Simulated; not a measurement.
# CrAgO2: which magnetic order is lowest

Aim: find out whether CrAgO2 carries moments, and which collinear order costs least.

Calculated with an electronic-structure code; LDA with U = 3.5 eV on Cr d; plane-wave spin-polarised DFT, collinear, default PAW files, self-consistent single point.

### 1. The starting structure

It takes space group R-3m (No. 166, trigonal). Conventional cell: a = 2.985 Å, b = 2.985 Å, c = 18.510 Å, α = 90.00°, β = 90.00°, γ = 120.00°. Cr has 6 O at 2.00 Å nearest. Nearest to Ag lie 2 O at 2.07 Å. O has 3 Cr at 2.00 Å and 1 Ag at 2.07 Å nearest. Farther neighbours and most contacts between anions are not listed.

Coordinates:

```cif
data_structure
_symmetry_space_group_name_H-M 'R-3m:H'
_symmetry_Int_Tables_number 166
_cell_length_a 2.9850
_cell_length_b 2.9850
_cell_length_c 18.5100
_cell_angle_alpha 90.000
_cell_angle_beta 90.000
_cell_angle_gamma 120.000
_cell_volume 142.83
loop_
_atom_site_label
_atom_site_type_symbol
_atom_site_symmetry_multiplicity
_atom_site_Wyckoff_symbol
_atom_site_fract_x
_atom_site_fract_y
_atom_site_fract_z
_atom_site_occupancy
Cr1 Cr 3 b 0.66667 0.33333 0.83333 1
Ag1 Ag 3 a 0.00000 0.00000 0.00000 1
O1 O 6 c 0.33333 0.66667 0.77857 1
```

### 2. Run 1 (ferro +)

The first start has every moment pointing the same way.

input.yaml

```yaml
crystal:
  lattice:
    - [1.4925, 0.8616952768, 6.17]
    - [-1.4925, 0.8616952768, 6.17]
    - [0.0, -1.7233905535, 6.17]
  atoms:
    - { symbol: Cr, position: [0.5, 0.5, 0.5], spin: 3.0 }
    - { symbol: Ag, position: [0.0, 0.0, 0.0] }
    - { symbol: O, position: [0.1119, 0.1119, 0.1119] }
    - { symbol: O, position: [0.8881, 0.8881, 0.8881] }
magnetization:
  spin_polarized: true
kpoints:
  mp_grid: { grid: [10, 10, 10] }
hamiltonian:
  xc: lda
  hubbard: { sites: [{ species: Cr, l: d, u_eff: 3.5 }] }
scf:
  occupations: { method: fermi_dirac, width: 0.02 }
checkpoint:
  write: ground.run
  compress: false
  write_wavefunctions: false
  write_every: 100000
```

Command:

```console
dft run input.yaml --threads 2 --pin off --max-ram 5120MiB --backend cpu --events-out ev --progress --plain --runs-dir out
```

Numbers of over 12 decimals in the logs are rounded to 6 here.

What it wrote:

```text
basis.fft_grid_basis auto: the FFT boxes are laid along the combinations [[1, 0, -1], [0, 1, -1], [0, 0, 1]] of the cell's own vectors, 2.985, 2.985 and 6.406 Å long. The dense box has 20×20×45 points. Along the cell's own vectors, as sized, it would have 45×45×45, 5.06 times as many. Of the 12 symmetry operations that the crystal satisfies within crystal.symmetry.tolerance (time reversal apart; of a slab, those that [...]
Cr: projections on atomic orbitals take those of the free atom [Ne] 3s2 3p6 3d5 4s1, of charge +0.00 (hamiltonian.pseudopotentials.projection_atoms); the dataset's partial waves leave at most 7.0e-7 of an orbital's norm unspanned inside its sphere
Ag: projections on atomic orbitals take those of the free atom [Ar 3d10] 4s2 4p6 4d10 5s1, of charge +0.00 (hamiltonian.pseudopotentials.projection_atoms); the dataset's partial waves leave at most 1.2e-5 of an orbital's norm unspanned inside its sphere
O: projections on atomic orbitals take those of the free atom [He] 2s2 2p4, of charge +0.00 (hamiltonian.pseudopotentials.projection_atoms); the dataset's partial waves leave at most 1.9e-8 of an orbital's norm unspanned inside its sphere
Engine: dft, aarch64-unknown-linux-gnu
Pseudopotentials: kind: paw
Pseudopotential: Cr, paw, valence charge 14, recommended cutoff 420 eV (normal), Cr.paw
Pseudopotential: Ag, paw, valence charge 19, recommended cutoff 420 eV (normal), Ag.paw
Pseudopotential: O, paw, valence charge 6, recommended cutoff 420 eV (normal), O.paw
Functional definition: SPW92
  exchange = slater_x
  correlation = pw_c
Crystal: 4 atoms, lattice volume = 47.611 Å³
Basis set: ecut = 420 eV, 915 PW (Γ), FFT grids on a1−a3, a2−a3, a3
Bands: 29, of which v1, the nominal top of the filled ones, is band 23 counted from 1 (22 counted from 0)
Symmetry: 12 space group operations
Space group: R-3m (ITA 166), of the structure as read, at distance tolerance 3.6e-5 Å
Magnetic group: BNS 166.97 (UNI 1327), of the structure as read, at distance tolerance 3.6e-5 Å
k-points: 116 of 1000
Non-local potential: Cr, projectors of the file, l = 0: 3, l = 1: 2, l = 2: 3, l = 3: 1
Non-local potential: Ag, projectors of the file, l = 0: 3, l = 1: 2, l = 2: 2, l = 3: 1
Non-local potential: O, projectors of the file, l = 0: 2, l = 1: 2, l = 2: 1
PAW form: soft (Blöchl's): semilocal exchange-correlation on the pseudo side does not see the compensation charge
PAW frozen core: Cr, regenerated for the run's functional, and the local potential with it (the file was generated under x = pbe(κ = 0.804, μ = 0.219515), c = pbe(β = 0.066725))
PAW frozen core: Ag, regenerated for the run's functional, and the local potential with it (the file was generated under x = pbe(κ = 0.804, μ = 0.219515), c = pbe(β = 0.066725))
PAW frozen core: O, regenerated for the run's functional, and the local potential with it (the file was generated under x = pbe(κ = 0.804, μ = 0.219515), c = pbe(β = 0.066725))
PAW one-centre angular grid: Cr, 590 points (default); XC on 64 Gauss nodes
PAW one-centre angular grid: Ag, 590 points (default); XC on 64 Gauss nodes
PAW one-centre angular grid: O, 110 points (default); XC on 64 Gauss nodes
Initial density: superposition of atomic densities (chi_scale 0.1, normalization cell, long waves kept (reshape's long-wave potential 0.55 eV rms))
Starting moments: Σ|m| = 3 μB on 1 of 4 sites
Initial wavefunctions: pseudopotential atomic-orbital guess
Functional: x = slater, c = lda
SCF iter   1: F=—  HF=-11888.984486 eV  |F-HF|=—  |Δ(HF+E_count)|=         —  Δρ=5.14e-2 (↑5.14e-2 ↓3.15e-2)  dr2=2.84e0  dr2_m=2.84e-1  M=2.989 μB ∫|m|=3.341 μB  β_m=1.00  ethr=3.10e-3  ⟨swp⟩=5.1  Hψ=23528  notcnv=0
preconditioner: auto → Kerker (q_TF=auto, 2.703 Å⁻¹)  [metal: Δε(μ)=0.006 eV  Ē_g=11.174 eV  σ=0.020 eV  W_gap=0.08  n_scr=16 (ndim 8)  ℏωp=29.0 eV  f_vac=0.000  D(μ)=0.46/eV (n_scr^D=2)]
spin=Collinear: Kerker preconditioning applied to the charge; magnetization (m = ρ↑ − ρ↓) channel mixes plain (no charge-response kernel on spin).
SCF iter   2: F=—  HF=-11889.451774 eV  |F-HF|=—  |Δ(HF+E_count)|=   4.67e-1  Δρ=2.25e-2 (↑2.20e-2 ↓2.25e-2)  dr2=1.28e0  dr2_m=7.46e-3  M=3.000 μB ∫|m|=3.395 μB  β_m=1.00  ethr=3.10e-3  ⟨swp⟩=2.0  Hψ=9838  notcnv=0  defer=240
preconditioner: auto → none  [insulator: Δε(μ)=0.491 eV  Ē_g=11.105 eV  σ=0.020 eV  W_gap=1.00  n_scr=16 (ndim 8)  ℏωp=29.0 eV  f_vac=0.000  D(μ)=0.00/eV (n_scr^D=0)  ε∞_Penn≈7.8]
SCF iter   3: F=—  HF=-11889.486584 eV  |F-HF|=—  |Δ(HF+E_count)|=   3.48e-2  Δρ=1.12e-2 (↑1.12e-2 ↓6.28e-3)  dr2=9.61e-2  dr2_m=1.07e-2  M=3.000 μB ∫|m|=3.416 μB  β_m=1.00  ethr=2.86e-3  ⟨swp⟩=2.0  Hψ=8993  notcnv=0  defer=250
SCF iter   4: F=—  HF=-11889.575757 eV  |F-HF|=—  |Δ(HF+E_count)|=   8.92e-2  Δρ=7.03e-3 (↑7.03e-3 ↓3.80e-3)  dr2=4.61e-2  dr2_m=2.32e-3  M=3.000 μB ∫|m|=3.359 μB  β_m=0.30  ethr=2.14e-4  ⟨swp⟩=2.0  Hψ=13873  notcnv=0  defer=279
SCF iter   5: F=—  HF=-11889.650239 eV  |F-HF|=—  |Δ(HF+E_count)|=   7.45e-2  Δρ=4.10e-3 (↑4.10e-3 ↓1.77e-3)  dr2=8.02e-3  dr2_m=2.04e-3  M=3.000 μB ∫|m|=3.337 μB  β_m=0.30  ethr=1.02e-4  ⟨swp⟩=2.3  Hψ=10175  notcnv=0  defer=279
Mixer restart at iter 5: flushing history
spin-set hold released at iteration 5 (site moments contracting): the magnetisation degrees of freedom join the quasi-Newton model from the next iteration; the mixer history was flushed
SCF iter   6: F=—  HF=-11889.691697 eV  |F-HF|=—  |Δ(HF+E_count)|=   4.15e-2  Δρ=2.43e-3 (↑2.43e-3 ↓2.34e-3)  dr2=9.17e-4  dr2_m=1.83e-3  M=3.000 μB ∫|m|=3.318 μB  β_m=0.62  ethr=1.78e-5  ⟨swp⟩=2.0  Hψ=10872  notcnv=0  defer=280
SCF iter   7: F=—  HF=-11889.753488 eV  |F-HF|=—  |Δ(HF+E_count)|=   6.18e-2  Δρ=8.46e-3 (↑8.46e-3 ↓3.63e-3)  dr2=6.12e-2  dr2_m=3.28e-3  M=3.000 μB ∫|m|=3.243 μB  β_m=0.46  ethr=2.04e-6  ⟨swp⟩=2.8  Hψ=14316  notcnv=0  defer=281
SCF iter   8: F=—  HF=-11889.743280 eV  |F-HF|=—  |Δ(HF+E_count)|=   1.02e-2  Δρ=1.78e-3 (↑1.16e-3 ↓1.78e-3)  dr2=8.88e-4  dr2_m=8.52e-4  M=3.000 μB ∫|m|=3.240 μB  β_m=0.54  ethr=2.04e-6  ⟨swp⟩=2.8  Hψ=15084  notcnv=0  defer=288
SCF iter   9: F=—  HF=-11889.743918 eV  |F-HF|=—  |Δ(HF+E_count)|=   6.37e-4  Δρ=1.64e-3 (↑1.64e-3 ↓8.66e-4)  dr2=1.52e-3  dr2_m=5.55e-4  M=3.000 μB ∫|m|=3.227 μB  β_m=0.55  ethr=1.97e-6  ⟨swp⟩=2.0  Hψ=13140  notcnv=0  defer=290
SCF iter  10: F=—  HF=-11889.743953 eV  |F-HF|=—  |Δ(HF+E_count)|=   3.50e-5  Δρ=7.22e-4 (↑7.22e-4 ↓5.37e-4)  dr2=3.67e-4  dr2_m=1.03e-4  M=3.000 μB ∫|m|=3.219 μB  β_m=0.47  ethr=1.97e-6  ⟨swp⟩=2.2  Hψ=11909  notcnv=0  defer=290
SCF iter  11: F=—  HF=-11889.743906 eV  |F-HF|=—  |Δ(HF+E_count)|=   4.64e-5  Δρ=1.47e-4 (↑1.47e-4 ↓1.11e-4)  dr2=5.63e-6  dr2_m=6.20e-6  M=3.000 μB ∫|m|=3.213 μB  β_m=0.57  ethr=8.15e-7  ⟨swp⟩=2.0  Hψ=9298  notcnv=0  defer=289
SCF iter  12: F=—  HF=-11889.743907 eV  |F-HF|=—  |Δ(HF+E_count)|=   8.77e-7  Δρ=4.61e-5 (↑4.44e-5 ↓4.61e-5)  dr2=1.97e-7  dr2_m=8.10e-7  M=3.000 μB ∫|m|=3.211 μB  β_m=0.75  ethr=1.25e-8  ⟨swp⟩=2.0  Hψ=10207  notcnv=0  defer=289
SCF iter  13: F=—  HF=-11889.743908 eV  |F-HF|=—  |Δ(HF+E_count)|=   4.19e-7  Δρ=1.79e-5 (↑1.79e-5 ↓5.81e-6)  dr2=1.31e-7  dr2_m=4.10e-8  M=3.000 μB ∫|m|=3.211 μB  β_m=0.68  ethr=2.22e-10  ⟨swp⟩=2.9  Hψ=15043  notcnv=0
SCF iter  14: F=-11889.743907 eV  HF=-11889.743907 eV  |F-HF|=3.75e-10  |Δ(HF+E_count)|=   3.72e-8  Δρ=2.38e-6 (↑2.38e-6 ↓1.91e-6)  dr2=9.23e-10  dr2_m=1.60e-9  M=3.000 μB ∫|m|=3.211 μB  ethr=2.22e-10  ⟨swp⟩=2.0  Hψ=12845  notcnv=0
SCF 1 converged in 14 iterations: F = -11889.743907 eV  dr2 = 9.23e-10
  greatest PAW one-centre occupation: 1.002 electrons in one spin orbital (limit 2), on the Ag atom at site 1 (counted from 0), in its partial waves of l = 0
SCF converged after 14 iterations
Magnetization: 3.0000 μB (24.0000 up, 21.0000 down)
Absolute magnetization: 3.2135 μB (∫|ρ↑−ρ↓|, with the PAW one-centre terms)
Spin contamination: 0.0396 ħ² per cell (⟨S²⟩ above its minimum at these occupations)
Per-site moments (μB) at R_I (Å): [(2.489961, 0.824765), (0.00277747, 0.854398), (-0.039913, 0.824765), (-0.039913, 0.824765)]
Free energy (F): -11889.743907 eV
Harris-Foulkes:  -11889.743907 eV  (|F-HF|=3.75e-10)
Internal energy: -11889.743907 eV  (E = F + TS)
E sigma→0 (E₀):  -11889.743907 eV
Fermi energy:    12.647831 eV
--- Per-component energies (eV) ---
  E_band       = -525.277541
  E_kinetic    = 1214.124268
  E_local      = -4612.784592  (includes V_loc(G=0)·N_el)
  E_nonlocal   = 272.344437
  E_hartree    = 1962.929584
  E_xc         = -464.456326
  E_vxc        = -595.209238  (∫ρ·V_xc dr)
  E_hubbard    = 1.889465  (on-site DFT+U / exact-exchange correction)
  E_vhub       = -3.859524  (the Hubbard potential's part of the band-sum identity)
  E_paw        = -5205.812217  (= ΣΔE_a)
  E_vpaw       = -725.757233  (= ΣTr[D̂ρ^β])
  E_aug_tail   = 0.005535  (compensation charges beyond the density's cutoff)
  E_ewald      = -5059.267837
  E_core_change = 1.283775  (= ΣΔE_core)
  E_smearing   = -0.000000  (= −TS)
  E_closure    = 0.000000  (closes the sum)
  Σ components = -11889.743907   (vs F -11889.743907, Δ=0.00e0)
Occupation matrices written to <dir>
```

Wall time 15 s (2 threads of Arm Neoverse V1, shared host); peak memory 0.55 GiB.

Site moment by atom:

| atom | site moment (μB) |
| --- | --- |
| Cr1 | 2.49 |
| Ag2 | 0.00 |
| O3 | -0.04 |
| O4 | -0.04 |

The run ends ferromagnetic, with moments up to 2.49 μB.

### 3. Start 2: antiferro q=(0,1/2,1/2) +−

Wavevectors q are in fractions of the reciprocal vectors of the first cell as typed.

Opposed moments come next; the k mesh has the same density, so that energies compare.

The shells start from the occupation matrices of the lowest run so far, in the hope that the orders share one orbital state.

The cell is doubled to 8 atoms to hold this order.

input.yaml

```yaml
crystal:
  lattice:
    - [1.4925, 0.8616952768, 6.17]
    - [-2.985, 1.7233905536, 12.34]
    - [-1.4925, -0.8616952767, 12.34]
  atoms:
    - { symbol: Cr, position: [0.5, 0.0, 0.5], spin: 3.0 }
    - { symbol: Cr, position: [0.5, 0.5, 0.5], spin: -3.0 }
    - { symbol: Ag, position: [0.0, 0.0, 0.0] }
    - { symbol: Ag, position: [0.0, 0.5, 0.0] }
    - { symbol: O, position: [0.1119, 0.0, 0.1119] }
    - { symbol: O, position: [0.1119, 0.5, 0.1119] }
    - { symbol: O, position: [0.8881, 0.0, 0.8881] }
    - { symbol: O, position: [0.8881, 0.5, 0.8881] }
magnetization:
  spin_polarized: true
kpoints:
  mp_grid: { grid: [10, 5, 10] }
hamiltonian:
  xc: lda
  hubbard:
    occupation_matrices:
      a0_more:
        matrix:
          - [0.9843, 0.0, 0.0, 0.0, 0.0]
          - [0.0, 0.586, 0.0, 0.0, -0.3058]
          - [0.0, 0.0, 0.586, -0.3058, 0.0]
          - [0.0, 0.0, -0.3058, 0.7515, 0.0]
          - [0.0, -0.3058, 0.0, 0.0, 0.7515]
      a0_less:
        matrix:
          - [0.0715, 0.0, 0.0, 0.0, 0.0]
          - [0.0, 0.1708, 0.0, 0.0, 0.0702]
          - [0.0, 0.0, 0.1708, 0.0702, 0.0]
          - [0.0, 0.0, 0.0702, 0.1462, 0.0]
          - [0.0, 0.0702, 0.0, 0.0, 0.1462]
    sites:
      - { site: 0, l: d, u_eff: 3.5, starting_ns: [{ spin: up, occupation_matrix: a0_more }, { spin: down, occupation_matrix: a0_less }] }
      - { site: 1, l: d, u_eff: 3.5, starting_ns: [{ spin: up, occupation_matrix: a0_less }, { spin: down, occupation_matrix: a0_more }] }
scf:
  occupations: { method: fermi_dirac, width: 0.02 }
  lower_state_search: "off"
checkpoint:
  write: ground.run
  compress: false
  write_wavefunctions: false
  write_every: 100000
```

What it wrote:

```text
[...]
Crystal: 8 atoms, lattice volume = 95.221 Å³
Basis set: ecut = 420 eV, 1859 PW (Γ), FFT grids on a1, a2−a3, −2a1+a3
Bands: 58, of which v1, the nominal top of the filled ones, is band 45 counted from 1 (44 counted from 0)
Symmetry: 4 space group operations
[...]
k-points: 156 of 500
[...]
Starting moments: Σ|m| = 6 μB on 2 of 8 sites
Starting magnetic order: antiferromagnet; a translation exchanges its spin sublattices: spin-degenerate at every k-point
[...]
SCF iter   1: F=—  HF=-23779.894469 eV  |F-HF|=—  |Δ(HF+E_count)|=         —  Δρ=4.87e-2 (↑4.87e-2 ↓4.87e-2)  dr2=7.18e0  dr2_m=7.85e-1  M=0.000 μB ∫|m|=5.981 μB  β_m=0.30  ethr=3.10e-3  ⟨swp⟩=4.6  Hψ=26889  notcnv=0  defer=291
[...]
spin=Collinear: Resta preconditioning applied to the charge; magnetization (m = ρ↑ − ρ↓) channel mixes plain (no charge-response kernel on spin).
SCF iter   2: F=—  HF=-23779.448860 eV  |F-HF|=—  |Δ(HF+E_count)|=   4.46e-1  Δρ=2.82e-2 (↑2.82e-2 ↓2.82e-2)  dr2=1.98e0  dr2_m=2.99e-1  M=0.000 μB ∫|m|=6.176 μB  β_m=1.00  ethr=3.10e-3  ⟨swp⟩=2.0  Hψ=12180  notcnv=0  defer=774
[...]
SCF iter  13: F=-23779.470945 eV  HF=-23779.470945 eV  |F-HF|=5.05e-9  |Δ(HF+E_count)|=   1.36e-8  Δρ=1.78e-6 (↑1.78e-6 ↓1.78e-6)  dr2=7.25e-9  dr2_m=1.78e-10  M=0.000 μB ∫|m|=6.293 μB  ethr=1.11e-10  ⟨swp⟩=2.0  Hψ=16565  notcnv=0
SCF 1 converged in 13 iterations: F = -23779.470945 eV  dr2 = 7.25e-9
[...]
SCF converged after 13 iterations
Magnetization: 0.0000 μB (45.0000 up, 45.0000 down)
Absolute magnetization: 6.3095 μB (∫|ρ↑−ρ↓|, with the PAW one-centre terms)
[...]
Per-site moments (μB) at R_I (Å): [(2.456373, 0.824765), (-2.456373, 0.824765), (0.00808055, 0.854398), (-0.00808055, 0.854398), (0.016152, 0.824765), (-0.016152, 0.824765), (0.016152, 0.824765), (-0.016152, 0.824765)]
Free energy (F): -23779.470945 eV
[...]
Internal energy: -23779.470945 eV  (E = F + TS)
E sigma→0 (E₀):  -23779.470945 eV
Fermi energy:    12.671665 eV
[...]
--- Specified on-site occupations, and those of the state reported ---
  electrons in the specified blocks: 8.7296 specified, 8.7259 found
  site 1 (l=d) ↓: largest change of an orbital's occupation 0.0204; electrons 3.6593 specified, 3.6392 found; spectral distance 0.0145
  site 0 (l=d) ↑: largest change of an orbital's occupation 0.0204; electrons 3.6593 specified, 3.6392 found; spectral distance 0.0145
[...]
Occupation matrices written to <dir>
```

Elapsed: 35 s, on 2 threads; peak memory 1.4 GiB.

Site moment by atom:

| atom | site moment (μB) |
| --- | --- |
| Cr1 | 2.46 |
| Cr2 | -2.46 |
| Ag3 | 0.01 |
| Ag4 | -0.01 |
| O5 | 0.02 |
| O6 | -0.02 |
| O7 | 0.02 |
| O8 | -0.02 |

The run ends antiferromagnetic, with moments up to 2.46 μB, 2.11 meV an atom above the first run in free energy.

### 4. Start 3: antiferro q=(1/2,1/2,1/2) +−

A self-consistent run from these starting moments shows which magnetic state they lead to.

To compare like with like, the orbital state of the lowest run so far is carried over.

This order needs a doubled cell of 8 atoms.

This run holds the same structure in another cell (a 6.406 → 12.812 Å, b 12.812 → 12.460 Å, α 13.5 → 13.8°, β 23.6 → 13.5°, γ 26.9 → 13.5°).

input.yaml, the sections that differ from step 3:

```yaml
crystal:
  lattice:
    - [2.985, 1.7233905536, 12.34]
    - [0.0, 1.7233905536, 12.34]
    - [1.4925, -0.8616952767, 12.34]
  atoms:
    - { symbol: Cr, position: [0.75, 0.5, 0.5], spin: 3.0 }
    - { symbol: Cr, position: [0.25, 0.5, 0.5], spin: -3.0 }
    - { symbol: Ag, position: [0.0, 0.0, 0.0] }
    - { symbol: Ag, position: [0.5, 0.0, 0.0] }
    - { symbol: O, position: [0.94405, 0.1119, 0.1119] }
    - { symbol: O, position: [0.44405, 0.1119, 0.1119] }
    - { symbol: O, position: [0.55595, 0.8881, 0.8881] }
    - { symbol: O, position: [0.05595, 0.8881, 0.8881] }
kpoints:
  mp_grid: { grid: [5, 10, 10] }
# magnetization, hamiltonian, scf, checkpoint: as in step 3
```

What it wrote:

```text
[...]
Crystal: 8 atoms, lattice volume = 95.221 Å³
Basis set: ecut = 420 eV, 1799 PW (Γ), FFT grids on a1−a3, a2−a3, a3
Bands: 58, of which v1, the nominal top of the filled ones, is band 45 counted from 1 (44 counted from 0)
Symmetry: 12 space group operations
[...]
k-points: 58 of 500
[...]
Starting moments: Σ|m| = 6 μB on 2 of 8 sites
[...]
Free energy (F): -23779.495381 eV
[...]
Internal energy: -23779.495381 eV  (E = F + TS)
E sigma→0 (E₀):  -23779.495381 eV
Fermi energy:    12.663495 eV
[...]
--- Specified on-site occupations, and those of the state reported ---
  electrons in the specified blocks: 8.7296 specified, 8.7294 found
[...]
Occupation matrices written to <dir>
[key lines of the parts left out:]
SCF converged after 14 iterations
Magnetization: 0.0000 μB (45.0000 up, 45.0000 down)
```

It took 21 s on 2 threads; peak memory 0.76 GiB; 38 s of CPU time.

Site moment by atom:

| atom | site moment (μB) |
| --- | --- |
| Cr1 | 2.49 |
| Cr2 | -2.49 |
| Ag3 | 0.00 |
| Ag4 | 0.00 |
| O5 | 0.05 |
| O6 | -0.05 |
| O7 | 0.05 |
| O8 | -0.05 |

The run ends antiferromagnetic, with moments up to 2.49 μB, 0.946 meV an atom below the first run in free energy.

(Continued in part 2 of 2.)

[Logs and program files are shortened in this print: banners, set-up blocks, solver, clock and traceback lines can be left out without a mark of their own.]

[Logs are printed without paths, hosts, clocks, repeated set-up lines and the standing remarks that a program may print on its own settings, such as how far it seeks lower states.]

[Hosts, paths, dates, database ids (printed as entryN), source tags and the programs' standing remarks are cut or masked in the printed files.]

[Where a cell is said to come from a database of computed structures, the database is the Materials Project.]
